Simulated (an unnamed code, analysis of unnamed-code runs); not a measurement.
## A hop of F in CsCaF3 (Pm-3m), charge +1

Aim: the barrier of one jump in CsCaF3 (Pm-3m) at charge +1: V_F hop (3.2 Å). The model is a cell of 60 host atoms with 1 F taken out; F is the atom that moves.

Method: plane-wave PAW DFT, PBEsol; nudged elastic band between two relaxed defect structures at fixed charge in a uniform background, in the unnamed code.

## (1) Starting point

The cell holds 59 atoms: 12 Cs, 12 Ca and 35 F. Its edges and angles: a = 10.048 Å, b = 12.710 Å, c = 8.987 Å, α = 90.0°, β = 90.0°, γ = 108.4°. It derives from CsCaF3 (space group Pm-3m). Nearest the centre at fractional (0.667, 0.542, 0.250): Ca6 at 1.59 Å, F38 at 1.59 Å, F30 at 2.75 Å, F15 at 2.75 Å, Cs33 at 2.75 Å, Cs47 at 2.75 Å, F11 at 3.55 Å, Ca35 at 3.55 Å. The cell carries charge +1.

The cell's shortest repeat is 9.0 Å.

## (2) Relaxation of the start point, charge +1

The ends come first: from an unrelaxed start the top is counted from too high an energy, and the barrier comes out too low. Small random displacements break the symmetry of the ideal sites, so that the defect can distort if it gains by it. The charge of +1 is set by the electron count, and a uniform background keeps the cell neutral.

qp1.start/input.yaml

```yaml
crystal:
  lattice:
    - [8.98746481, 4.4937324, 0.0]
    - [-8.98746481, 8.98746481, 0.0]
    - [0.0, 0.0, 8.98746481]
  atoms:
    - { symbol: Cs, position: [0.0, 0.0, 0.0] }
    - { symbol: Cs, position: [0.33333333, 0.33333333, 0.0] }
    - { symbol: Cs, position: [0.66666667, 0.16666667, 0.0] }
    - { symbol: Ca, position: [0.0, 0.25, 0.25] }
    - { symbol: Ca, position: [0.33333333, 0.08333333, 0.25] }
    - { symbol: Ca, position: [0.66666667, 0.41666667, 0.25] }
    - { symbol: F, position: [0.16666667, 0.16666667, 0.25] }
    - { symbol: F, position: [0.5, 0.0, 0.25] }
    - { symbol: F, position: [0.83333333, 0.33333333, 0.25] }
    - { symbol: F, position: [0.16666667, 0.41666667, 0.25] }
    - { symbol: F, position: [0.5, 0.25, 0.25] }
    - { symbol: F, position: [0.83333333, 0.08333333, 0.25] }
    - { symbol: F, position: [0.0, 0.25, 0.0] }
    - { symbol: F, position: [0.33333333, 0.08333333, 0.0] }
    - { symbol: F, position: [0.66666667, 0.41666667, 0.0] }
    - { symbol: Cs, position: [0.0, 0.0, 0.5] }
    - { symbol: Cs, position: [0.33333333, 0.33333333, 0.5] }
    - { symbol: Cs, position: [0.66666667, 0.16666667, 0.5] }
    - { symbol: Ca, position: [0.0, 0.25, 0.75] }
    - { symbol: Ca, position: [0.33333333, 0.08333333, 0.75] }
    - { symbol: Ca, position: [0.66666667, 0.41666667, 0.75] }
    - { symbol: F, position: [0.16666667, 0.16666667, 0.75] }
    - { symbol: F, position: [0.5, 0.0, 0.75] }
    - { symbol: F, position: [0.83333333, 0.33333333, 0.75] }
    - { symbol: F, position: [0.16666667, 0.41666667, 0.75] }
    - { symbol: F, position: [0.5, 0.25, 0.75] }
    - { symbol: F, position: [0.83333333, 0.08333333, 0.75] }
    - { symbol: F, position: [0.0, 0.25, 0.5] }
    - { symbol: F, position: [0.33333333, 0.08333333, 0.5] }
    - { symbol: F, position: [0.66666667, 0.41666667, 0.5] }
    - { symbol: Cs, position: [0.0, 0.5, 0.0] }
    - { symbol: Cs, position: [0.33333333, 0.83333333, 0.0] }
    - { symbol: Cs, position: [0.66666667, 0.66666667, 0.0] }
    - { symbol: Ca, position: [0.0, 0.75, 0.25] }
    - { symbol: Ca, position: [0.33333333, 0.58333333, 0.25] }
    - { symbol: Ca, position: [0.66666667, 0.91666667, 0.25] }
    - { symbol: F, position: [0.16666667, 0.66666667, 0.25] }
    - { symbol: F, position: [0.5, 0.5, 0.25] }
    - { symbol: F, position: [0.83333333, 0.83333333, 0.25] }
    - { symbol: F, position: [0.16666667, 0.91666667, 0.25] }
    - { symbol: F, position: [0.5, 0.75, 0.25] }
    - { symbol: F, position: [0.0, 0.75, 0.0] }
    - { symbol: F, position: [0.33333333, 0.58333333, 0.0] }
    - { symbol: F, position: [0.66666667, 0.91666667, 0.0] }
    - { symbol: Cs, position: [0.0, 0.5, 0.5] }
    - { symbol: Cs, position: [0.33333333, 0.83333333, 0.5] }
    - { symbol: Cs, position: [0.66666667, 0.66666667, 0.5] }
    - { symbol: Ca, position: [0.0, 0.75, 0.75] }
    - { symbol: Ca, position: [0.33333333, 0.58333333, 0.75] }
    - { symbol: Ca, position: [0.66666667, 0.91666667, 0.75] }
    - { symbol: F, position: [0.16666667, 0.66666667, 0.75] }
    - { symbol: F, position: [0.5, 0.5, 0.75] }
    - { symbol: F, position: [0.83333333, 0.83333333, 0.75] }
    - { symbol: F, position: [0.16666667, 0.91666667, 0.75] }
    - { symbol: F, position: [0.5, 0.75, 0.75] }
    - { symbol: F, position: [0.83333333, 0.58333333, 0.75] }
    - { symbol: F, position: [0.0, 0.75, 0.5] }
    - { symbol: F, position: [0.33333333, 0.58333333, 0.5] }
    - { symbol: F, position: [0.66666667, 0.91666667, 0.5] }
total_charge: 1
basis:
  ecutwfc: 420
  xc_grid: 2
hamiltonian:
  xc: pbesol
kpoints:
  mp_grid: { grid: [1, 1, 1], shift: [0.25, 0.25, 0.25] }
scf:
  occupations: { method: fixed }
  max_iter: 100
output:
  forces: true
relax:
  f_tol: 0.02
  max_steps: 70
  random_displacement: { amplitude: 0.03, seed: 1039 }
```

The run is started by

```bash
$ dft run input.yaml --threads 32 --pin off --max-ram 84787MiB --backend cuda --events-out ev --progress --plain --runs-dir out --max-vram 78GiB
```

Numbers of over 12 decimals in the logs are rounded to 6 here.

Output:

```text
[...]
Engine: dft, aarch64-unknown-linux-gnu
[...]
Pseudopotential: Cs, paw, valence charge 9, recommended cutoff 420 eV (normal), Cs.paw
Pseudopotential: Ca, paw, valence charge 10, recommended cutoff 420 eV (normal), Ca.paw
Pseudopotential: F, paw, valence charge 7, recommended cutoff 420 eV (normal), F.paw
Functional definition: PBEsol
[...]
Crystal: 59 atoms, lattice volume = 1088.937 Å³
Basis set: ecut = 420 eV, 21293 PW (Γ), exchange–correlation on 144×180×128 points (8 copies of the dense FFT grid, shifted against one another)
Bands: 295, of which v1, the nominal top of the filled ones, is band 236 counted from 1 (235 counted from 0)
[...]
k-points: 1
[...]
SCF iter   2: F=—  HF=-116681.953597 eV  |F-HF|=—  |Δ(HF+E_count)|=   1.49e-1  Δρ=2.17e-3  dr2=2.13e-1  ethr=1.54e-4  ⟨swp⟩=3.0  Hψ=505  notcnv=0  defer=57
[...]
SCF 1 converged in 7 iterations: F = -116681.929224 eV  dr2 = 7.39e-6
[...]
relax step   1: F+E_penalty+E_count = -116681.92922411 eV  Δ(F+E_penalty+E_count) = +0.000e0 eV  max|allowed force component| = 1.839e0 eV/Å  Δτ_max = 0.0000 Å  (7 SCF iters, dr2 threshold 1.00e-5 eV, [...]
[...]
SCF iter   1: F=—  HF=-116683.476911 eV  |F-HF|=—  |Δ(HF+E_count)|=         —  Δρ=1.21e-2  dr2=2.57e0  ethr=5.35e-4  ⟨swp⟩=2.0  Hψ=1199  notcnv=0  defer=57
[...]
SCF iter   2: F=—  HF=-116682.717710 eV  |F-HF|=—  |Δ(HF+E_count)|=   7.59e-1  Δρ=4.97e-3  dr2=4.24e-1  ethr=5.35e-4  ⟨swp⟩=4.0  Hψ=422  notcnv=0  defer=57
[...]
SCF 5 converged in 6 iterations: F = -116682.709106 eV  dr2 = 6.31e-8
relax step   5: F+E_penalty+E_count = -116682.70910601 eV  Δ(F+E_penalty+E_count) = -1.318e-3 eV  max|allowed force component| = 8.003e-3 eV/Å  Δτ_max = 0.0179 Å  (6 SCF iters, accepted)
SCF converged after 6 iterations
[...]
```

The job ended after 3 s (1 × NVIDIA GB200 with 32 threads of Arm Neoverse V2, shared host; peak memory 1.4 GiB; 12 s of CPU time).

The steps of the relaxation:

```csv
step,energy less that of the first step (eV),largest force component (eV/Å)
1,0.0000,1.8391
2,-0.6507,0.2727
3,-0.7640,0.1759
4,-0.7786,0.0375
5,-0.7799,0.0080
```

The atoms that moved most (Å, from the sites as typed, ahead of the random displacement, the mean shift of all atoms taken out):

```csv
atom,dx,dy,dz,length
F37,-0.045,-0.163,0.000,0.169
F38,0.045,0.163,0.000,0.169
F9,-0.057,0.159,0.000,0.169
F39,0.057,-0.158,0.000,0.168
Ca6,-0.006,-0.161,0.000,0.161
Ca34,0.006,0.161,0.000,0.161
F57,0.004,-0.137,-0.047,0.145
F42,0.004,-0.137,0.047,0.145
```

Neighbours of F38 at the end:

```csv
atom,distance (Å)
Ca6,2.219
Ca35,2.298
F15,3.109
F30,3.110
Cs33,3.123
Cs47,3.124
F41,3.148
F43,3.213
F58,3.213
F10,3.268
```

Read from the output:

* free energy: -116682.7091 eV
* r.m.s. move of the farther half of the atoms: 0.02076 Å
* largest move from the ideal geometry of this structure, a common shift of the far atoms taken out: 0.1777 Å

The relaxation gained 0.780 eV and ended with a largest force component of 0.008 eV/Å.

## (3) Relaxation of the end point, charge +1

The end point is relaxed in the same cell and settings, so that the two energies compare. Atoms more than 3.2 Å from the middle of the hop start where the first relaxation left them, the nearer ones on or close to their ideal places, with small random displacements.

qp1.end/input.yaml

```yaml
crystal:
  lattice:
    - [8.98746481, 4.4937324, 0.0]
    - [-8.98746481, 8.98746481, 0.0]
    - [0.0, 0.0, 8.98746481]
  atoms:
    - { symbol: Cs, position: [-0.0002327, 0.00284831, -0.00308062] }
    - { symbol: Cs, position: [0.32926546, 0.33165518, -0.00362189] }
[... 3 atom lines left out ...]
    - { symbol: Ca, position: [0.66666667, 0.41666667, 0.25] }
[... 2 atom lines left out ...]
    - { symbol: F, position: [0.8406456, 0.34683366, 0.2500058] }
[... 1 atom line left out ...]
    - { symbol: F, position: [0.49707156, 0.24727639, 0.25002077] }
[... 3 atom lines left out ...]
    - { symbol: F, position: [0.66666667, 0.41666667, 0.0] }
[... 14 atom lines left out ...]
    - { symbol: F, position: [0.66666667, 0.41666667, 0.5] }
[... 2 atom lines left out ...]
    - { symbol: Cs, position: [0.66666667, 0.66666667, 0.0] }
    - { symbol: Ca, position: [0.01215808, 0.76129354, 0.25002141] }
    - { symbol: Ca, position: [0.33308776, 0.58292197, 0.25000271] }
[... 2 atom lines left out ...]
    - { symbol: F, position: [0.833333, 0.583333, 0.25] }
    - { symbol: F, position: [0.82560301, 0.81909913, 0.25000867] }
[... 1 atom line left out ...]
    - { symbol: F, position: [0.49357152, 0.75172235, 0.25003619] }
[... 5 atom lines left out ...]
    - { symbol: Cs, position: [0.66666667, 0.66666667, 0.5] }
[... 11 atom lines left out ...]
    - { symbol: F, position: [0.66766704, 0.91610382, 0.50000694] }
total_charge: 1
basis:
  ecutwfc: 420
  xc_grid: 2
hamiltonian:
  xc: pbesol
kpoints:
  mp_grid: { grid: [1, 1, 1], shift: [0.25, 0.25, 0.25] }
scf:
  occupations: { method: fixed }
  max_iter: 100
output:
  forces: true
relax:
  f_tol: 0.02
  max_steps: 70
  random_displacement: { amplitude: 0.01, seed: 1039 }
```

Output:

```text
[...]
Crystal: 59 atoms, lattice volume = 1088.937 Å³
Basis set: ecut = 420 eV, 21293 PW (Γ), exchange–correlation on 144×180×128 points (8 copies of the dense FFT grid, shifted against one another)
Bands: 295, of which v1, the nominal top of the filled ones, is band 236 counted from 1 (235 counted from 0)
[...]
k-points: 1
[...]
SCF iter   2: F=—  HF=-116681.781577 eV  |F-HF|=—  |Δ(HF+E_count)|=   1.33e-1  Δρ=2.04e-3  dr2=1.83e-1  ethr=1.38e-4  ⟨swp⟩=3.0  Hψ=424  notcnv=0  defer=57
[...]
SCF 1 converged in 7 iterations: F = -116681.764927 eV  dr2 = 5.87e-6
[...]
relax step   1: F+E_penalty+E_count = -116681.76492748 eV  Δ(F+E_penalty+E_count) = +0.000e0 eV  max|allowed force component| = 1.918e0 eV/Å  Δτ_max = 0.0000 Å  (7 SCF iters, dr2 threshold 1.00e-5 eV, [...]
[...]
SCF 5 converged in 6 iterations: F = -116682.728383 eV  dr2 = 5.46e-8
[...]
relax step   5: F+E_penalty+E_count = -116682.72838327 eV  Δ(F+E_penalty+E_count) = -1.830e-3 eV  max|allowed force component| = 7.487e-3 eV/Å  Δτ_max = 0.0187 Å  (6 SCF iters, accepted)
SCF converged after 6 iterations
[...]
```

The job ended after 3.3 s (1 × NVIDIA GB200 with 32 threads; peak memory 1.5 GiB).

Relaxation path:

```csv
step,energy less that of the first step (eV),largest force component (eV/Å)
1,0.0000,1.9182
2,-0.8056,0.5300
3,-0.9556,0.1057
4,-0.9616,0.0497
5,-0.9635,0.0075
```

The atoms that moved most (Å, from the sites as typed, ahead of the random displacement):

```csv
atom,dx,dy,dz,length
Ca6,0.206,-0.004,0.000,0.206
F38,-0.190,-0.074,0.000,0.204
Ca35,-0.201,-0.009,0.000,0.201
Ca34,-0.071,-0.183,0.000,0.196
F39,-0.087,0.175,0.000,0.196
F41,0.175,-0.053,0.000,0.183
F9,0.140,-0.060,0.000,0.152
F10,0.122,0.053,0.000,0.133
```

Neighbours of F38 at the end:

```csv
atom,distance (Å)
Ca6,2.212
Ca34,2.298
F30,3.097
F15,3.097
Cs47,3.113
Cs33,3.113
F39,3.129
F57,3.214
F42,3.214
F37,3.231
F9,3.268
```

Read from the output:

```yaml
free_energy: -116682.7284 eV
r_m_s_move_of_the_farther_half_of_the_atoms: 0.02492 Å
largest_move_from_the_ideal_geometry_of_this_structure_a_common_shift_of_the_far_atoms_taken_out: 0.2115 Å
```

The relaxation gained 0.963 eV and ended with a largest force component of 0.0075 eV/Å. The end lies 0.019 eV below the start.

## (4) Nudged elastic band, charge +1

5 movable images are laid between the ends on a pair-potential path, which keeps atoms from colliding in the first guess. Each image feels the true force across the path and a spring force along it. The highest image is set to climb to the top of the path.

This step: plane-wave PAW DFT, PBEsol; nudged elastic band between two relaxed defect structures at fixed charge in a uniform background.

qp1.neb/input.yaml

```yaml
crystal:
  lattice:
    - [8.98746481, 4.4937324, 0.0]
    - [-8.98746481, 8.98746481, 0.0]
    - [0.0, 0.0, 8.98746481]
  atoms:
    - { symbol: Cs, position: [0.00019227, 0.00347788, -0.00308049] }
    - { symbol: Cs, position: [0.32969043, 0.33228475, -0.00362176] }
    - { symbol: Cs, position: [0.66685736, 0.16367232, -0.0030644] }
    - { symbol: Ca, position: [0.000114, 0.25134766, 0.25000566] }
    - { symbol: Ca, position: [0.33351673, 0.08355114, 0.25000004] }
    - { symbol: Ca, position: [0.65444495, 0.40518269, 0.25002388] }
    - { symbol: F, position: [0.16548035, 0.16628312, 0.25003421] }
    - { symbol: F, position: [0.50152136, 0.00079912, 0.2499726] }
    - { symbol: F, position: [0.84107057, 0.34746323, 0.25000593] }
    - { symbol: F, position: [0.17305027, 0.41475255, 0.24999115] }
    - { symbol: F, position: [0.49749652, 0.24790596, 0.2500209] }
    - { symbol: F, position: [0.83348705, 0.08358237, 0.24999753] }
    - { symbol: F, position: [-0.00102864, 0.25040109, 1.45e-05] }
    - { symbol: F, position: [0.33345466, 0.08355291, -0.00010192] }
    - { symbol: F, position: [0.67662842, 0.42713927, 0.00524155] }
    - { symbol: Cs, position: [0.00013808, 0.0034964, 0.50303812] }
    - { symbol: Cs, position: [0.32963937, 0.33226611, 0.50358908] }
    - { symbol: Cs, position: [0.66690256, 0.16361297, 0.50304225] }
    - { symbol: Ca, position: [-0.00098854, 0.24968971, 0.75002498] }
    - { symbol: Ca, position: [0.33350779, 0.08355271, 0.74997398] }
    - { symbol: Ca, position: [0.66801141, 0.41820048, 0.74999562] }
    - { symbol: F, position: [0.16634333, 0.166941, 0.74998796] }
    - { symbol: F, position: [0.50068425, 0.00017252, 0.75001862] }
    - { symbol: F, position: [0.83265986, 0.33327811, 0.75000798] }
    - { symbol: F, position: [0.1662081, 0.41680517, 0.75005056] }
    - { symbol: F, position: [0.50131445, 0.25137587, 0.74997246] }
    - { symbol: F, position: [0.83351091, 0.08355244, 0.75003414] }
    - { symbol: F, position: [-0.00105194, 0.25041402, 0.50001232] }
    - { symbol: F, position: [0.33352527, 0.08354613, 0.50007544] }
    - { symbol: F, position: [0.67660005, 0.42714266, 0.4947677] }
    - { symbol: Cs, position: [0.00612523, 0.49734177, -0.00857032] }
    - { symbol: Cs, position: [0.33739386, 0.83482901, -0.00364049] }
    - { symbol: Cs, position: [0.66094788, 0.66980058, -0.00855462] }
    - { symbol: Ca, position: [0.01258305, 0.76192311, 0.25002155] }
    - { symbol: Ca, position: [0.33351272, 0.58355154, 0.25000284] }
    - { symbol: Ca, position: [0.66691865, 0.91577697, 0.24999703] }
    - { symbol: F, position: [0.15140561, 0.65646118, 0.2499984] }
    - { symbol: F, position: [0.51561911, 0.51063972, 0.2499494] }
    - { symbol: F, position: [0.82602797, 0.81972871, 0.2500088] }
    - { symbol: F, position: [0.16956781, 0.91918357, 0.25005268] }
    - { symbol: F, position: [0.49399649, 0.75235193, 0.25003632] }
    - { symbol: F, position: [-0.00964898, 0.73989801, 0.00524983] }
    - { symbol: F, position: [0.33353738, 0.58359006, 0.00010725] }
    - { symbol: F, position: [0.66806144, 0.91668835, 5.8e-07] }
    - { symbol: Cs, position: [0.00615972, 0.49729875, 0.50860444] }
    - { symbol: Cs, position: [0.33739396, 0.83481841, 0.50361306] }
    - { symbol: Cs, position: [0.66088954, 0.66981577, 0.50859652] }
    - { symbol: Ca, position: [-0.00098915, 0.74888598, 0.74999825] }
    - { symbol: Ca, position: [0.33353183, 0.58354678, 0.75001162] }
    - { symbol: Ca, position: [0.66801855, 0.9174205, 0.75001081] }
    - { symbol: F, position: [0.1672257, 0.66724449, 0.74996688] }
    - { symbol: F, position: [0.49982909, 0.49986384, 0.74999431] }
    - { symbol: F, position: [0.83438913, 0.83383216, 0.74998563] }
    - { symbol: F, position: [0.16569949, 0.91571698, 0.74995077] }
    - { symbol: F, position: [0.50083678, 0.75029365, 0.75001591] }
    - { symbol: F, position: [0.83352369, 0.58354696, 0.74998553] }
    - { symbol: F, position: [-0.00967459, 0.73990082, 0.49475737] }
    - { symbol: F, position: [0.33351044, 0.58351988, 0.49991028] }
    - { symbol: F, position: [0.668092, 0.91673339, 0.50000707] }
total_charge: 1
basis:
  ecutwfc: 420
  xc_grid: 2
hamiltonian:
  xc: pbesol
kpoints:
  mp_grid: { grid: [1, 1, 1], shift: [0.25, 0.25, 0.25] }
scf:
  occupations: { method: fixed }
  max_iter: 100
output:
  forces: true
neb:
  images: 5
  f_tol: 0.04
  climbing: true
  initial_path: idpp
  max_iterations: 45
  order_check: false
  final_atoms:
    - { symbol: Cs, position: [-7.595e-05, 0.00033906, 0.00011499] }
    - { symbol: Cs, position: [0.32821251, 0.3272328, -0.00859189] }
[... 3 atom lines left out ...]
    - { symbol: Ca, position: [0.68190606, 0.40986014, 0.24999264] }
[... 2 atom lines left out ...]
    - { symbol: F, position: [0.84683717, 0.33831778, 0.24999609] }
[... 1 atom line left out ...]
    - { symbol: F, position: [0.49687897, 0.25822469, 0.24998539] }
[... 3 atom lines left out ...]
    - { symbol: F, position: [0.65874567, 0.42134442, 0.00511876] }
[... 14 atom lines left out ...]
    - { symbol: F, position: [0.65875866, 0.42133179, 0.49487918] }
[... 2 atom lines left out ...]
    - { symbol: Cs, position: [0.67150099, 0.67342301, -0.00856796] }
    - { symbol: Ca, position: [-0.00641011, 0.7515205, 0.25000197] }
    - { symbol: Ca, position: [0.31779786, 0.59083342, 0.25000523] }
[... 2 atom lines left out ...]
    - { symbol: F, position: [0.81395909, 0.58601727, 0.25001631] }
    - { symbol: F, position: [0.83242788, 0.83645222, 0.25000647] }
[... 1 atom line left out ...]
    - { symbol: F, position: [0.50289645, 0.74247411, 0.25003106] }
[... 5 atom lines left out ...]
    - { symbol: Cs, position: [0.67148292, 0.67340638, 0.50858191] }
[... 11 atom lines left out ...]
    - { symbol: F, position: [0.66454895, 0.9167584, 0.50000905] }
```

Output:

```text
Warning: neb: disabling space-group detection — the band's intermediate images generally break the endpoint symmetry, so the full k-mesh is solved, and no spatial operation symmetrises the density, ex [...]
[...]
Crystal: 59 atoms, lattice volume = 1088.937 Å³
Basis set: ecut = 420 eV, 21293 PW (Γ), exchange–correlation on 144×180×128 points (8 copies of the dense FFT grid, shifted against one another)
Bands: 295, of which v1, the nominal top of the filled ones, is band 236 counted from 1 (235 counted from 0)
[...]
SCF iter   1: F=—  HF=-116682.773146 eV  |F-HF|=—  |Δ(HF+E_count)|=         —  Δρ=6.40e-3  dr2=3.48e-1  ethr=1.77e-3  ⟨swp⟩=6.0  Hψ=879  notcnv=0  defer=57
[...]
SCF iter   2: F=—  HF=-116682.703193 eV  |F-HF|=—  |Δ(HF+E_count)|=   7.00e-2  Δρ=1.71e-3  dr2=4.06e-2  ethr=7.37e-5  ⟨swp⟩=4.0  Hψ=541  notcnv=0  defer=57
[...]
SCF iter   9: F=-116682.709106 eV  HF=-116682.709106 eV  |F-HF|=4.20e-8  |Δ(HF+E_count)|=   2.88e-7  Δρ=3.20e-6  dr2=6.59e-8  ethr=2.12e-11  ⟨swp⟩=4.0  Hψ=919  notcnv=0
SCF 1 converged in 9 iterations: F = -116682.709106 eV  dr2 = 6.59e-8
[...]
SCF 9 converged in 8 iterations: F = -116682.268979 eV  dr2 = 8.96e-8
[...]
SCF 11 converged in 8 iterations: F = -116682.285551 eV  dr2 = 7.68e-8
[...]
SCF 27 converged in 7 iterations: F = -116682.638681 eV  dr2 = 2.53e-8
[...]
SCF converged after 6 iterations
[...]
```

The job ended after 12 s (1 × NVIDIA GB200 with 32 threads; peak memory 2.2 GiB).

Reading the cycles: dr2 is the Hartree energy of the density residual (eV), the measure of convergence; HF is the Harris–Foulkes estimate of the energy, which meets the free energy F at convergence.

Images along the path:

```csv
image,path (Å),energy (eV),"F38: x, y, z (Å)"
0,0.000,0.0000,"0.045, 6.906, 2.246"
1,0.534,0.0950,"0.190, 7.312, 2.247"
2,1.068,0.3510,"0.500, 7.696, 2.248"
3,1.606,0.4650,"0.851, 8.069, 2.249"
4,2.159,0.3410,"1.232, 8.444, 2.248"
5,2.711,0.0700,"1.639, 8.774, 2.248"
6,3.263,-0.0190,"2.049, 8.925, 2.247"
```

Numbers from this step:

| Item | Value |
| --- | --- |
| free energy | -116682.2439 eV |
| barrier forward | 0.4652 eV |
| barrier backward | 0.4845 eV |
| end less start | -0.01928 eV |
| hop length | 2.844 Å |

Track of the atom that was set to move:

```csv
image,x (Å),y (Å),z (Å),nearest neighbour,distance (Å)
0,0.045,6.906,2.246,Ca,2.219
1,0.19,7.312,2.247,Ca,2.208
2,0.5,7.696,2.248,Ca,2.147
3,0.851,8.069,2.249,Ca,2.121
4,1.232,8.444,2.248,Ca,2.144
5,1.639,8.774,2.248,Ca,2.202
6,2.049,8.925,2.247,Ca,2.212
```

The band met its tolerance of 0.04 eV/Å after 6 iterations, with image 3 on top (the start counts as 0). F38, which moves farthest between the ends, has 2 Ca at 2.22 to 2.30 Å nearest at the start and 1 Ca at 2.12 Å at the top.

(Part 1 of 2 ends here.)

[Logs are printed without paths, hosts, clocks, repeated set-up lines and the standing remarks that a program may print on its own settings, such as how far it seeks lower states.]

[Hosts, paths, dates, database ids (printed as entryN), source tags and the programs' standing remarks are cut or masked in the printed files.]
